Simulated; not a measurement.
## CdO (Monteponite, Fm-3m): heat capacity C_V against temperature, fitted and tested on a withheld row

System: CdO (Monteponite, Fm-3m), 1 Cd and 1 O in the cell. Cell as run: a = 3.342, b = 3.342, c = 3.342 Å, angles 60.0, 60.0, 60.0°, 2 atoms. From the study “Lattice dynamics of CdO (Monteponite, Fm-3m)”.

Method: DFT PBE+D3(BJ), scalar-relativistic, plane waves, PAW. Settings shared by all rows: cutoff 420 eV, 16×16×16 k-mesh, 4×4×4 q-mesh, Methfessel-Paxton occupations, smearing width 0.15 eV. These are harmonic frequencies at zero temperature: anharmonic shifts, linewidths and thermal expansion are left out.

Harmonic thermodynamic functions per atom, from the density of states. Interpolated from a 4×4×4 q mesh.

The table, with one value held back:

```
temperature (K)  heat capacity C_V (J/mol-atom/K)
              0                              0.00
             50                              5.76
            100                             12.97
            200                             19.97
            300                             22.42
            400                             23.45
            500                             23.96
            600                             24.25
            700                                 ?
            800                             24.55
            900                             24.63
           1000                             24.69
```

Q: What heat capacity C_V should the row at temperature = 700 K hold? Fit a suitable law to the other rows.

**Law.** At high temperature the harmonic heat capacity approaches 3R as C_V = 3R (1 − Θ²/20T² + b/T⁴), a parabola in 1/T², with Θ the second-moment Debye temperature. Only rows above 0.85 × 3R are used. In symbols, C_V = c0 + c1 w + c2 w², w = 10⁴/T², with heat capacity C_V in J/mol-atom/K.

**Fit.** Least squares on 7 rows gives c0 = 24.9408, c1 = -25.4724 and c2 = 25.1099.

```
temperature (K)         w  computed     fit  computed − fit
            300   0.11111     22.42  22.421          -0.001
            400    0.0625     23.45  23.447           0.003
            500      0.04     23.96  23.962          -0.002
            600  0.027778     24.25  24.253          -0.003
            800  0.015625     24.55  24.549           0.001
            900  0.012346     24.63  24.630           0.000
           1000      0.01     24.69  24.689           0.001
```

The intercept, 24.94, stands against 3R = 24.94 J/(mol K). From the linear term, Θ = √(−20 × 10⁴ c1 / c0) = 452 K.

**Prediction.** At temperature = 700 K, w = 0.020408, so the law predicts 24.431 J/mol-atom/K. The computed value is 24.43 J/mol-atom/K, within one unit of its last digit of the prediction. The row lies between fitted rows, so this is an interpolation. The miss is of the size of the rounding of the printed values.

Cost of the run (DFPT phonons, PBE+D3(BJ), CdO, 2 atoms, k-mesh 16×16×16, cutoff 420 eV, q-mesh 4×4×4): 15 min of wall time on 4 threads of Arm Neoverse N1, shared host.

[Logs are printed without paths, hosts, clocks, repeated set-up lines and the standing remarks that a program may print on its own settings, such as how far it seeks lower states.]

[Hosts, paths, dates, database ids (printed as entryN), source tags and the programs' standing remarks are cut or masked in the printed files.]
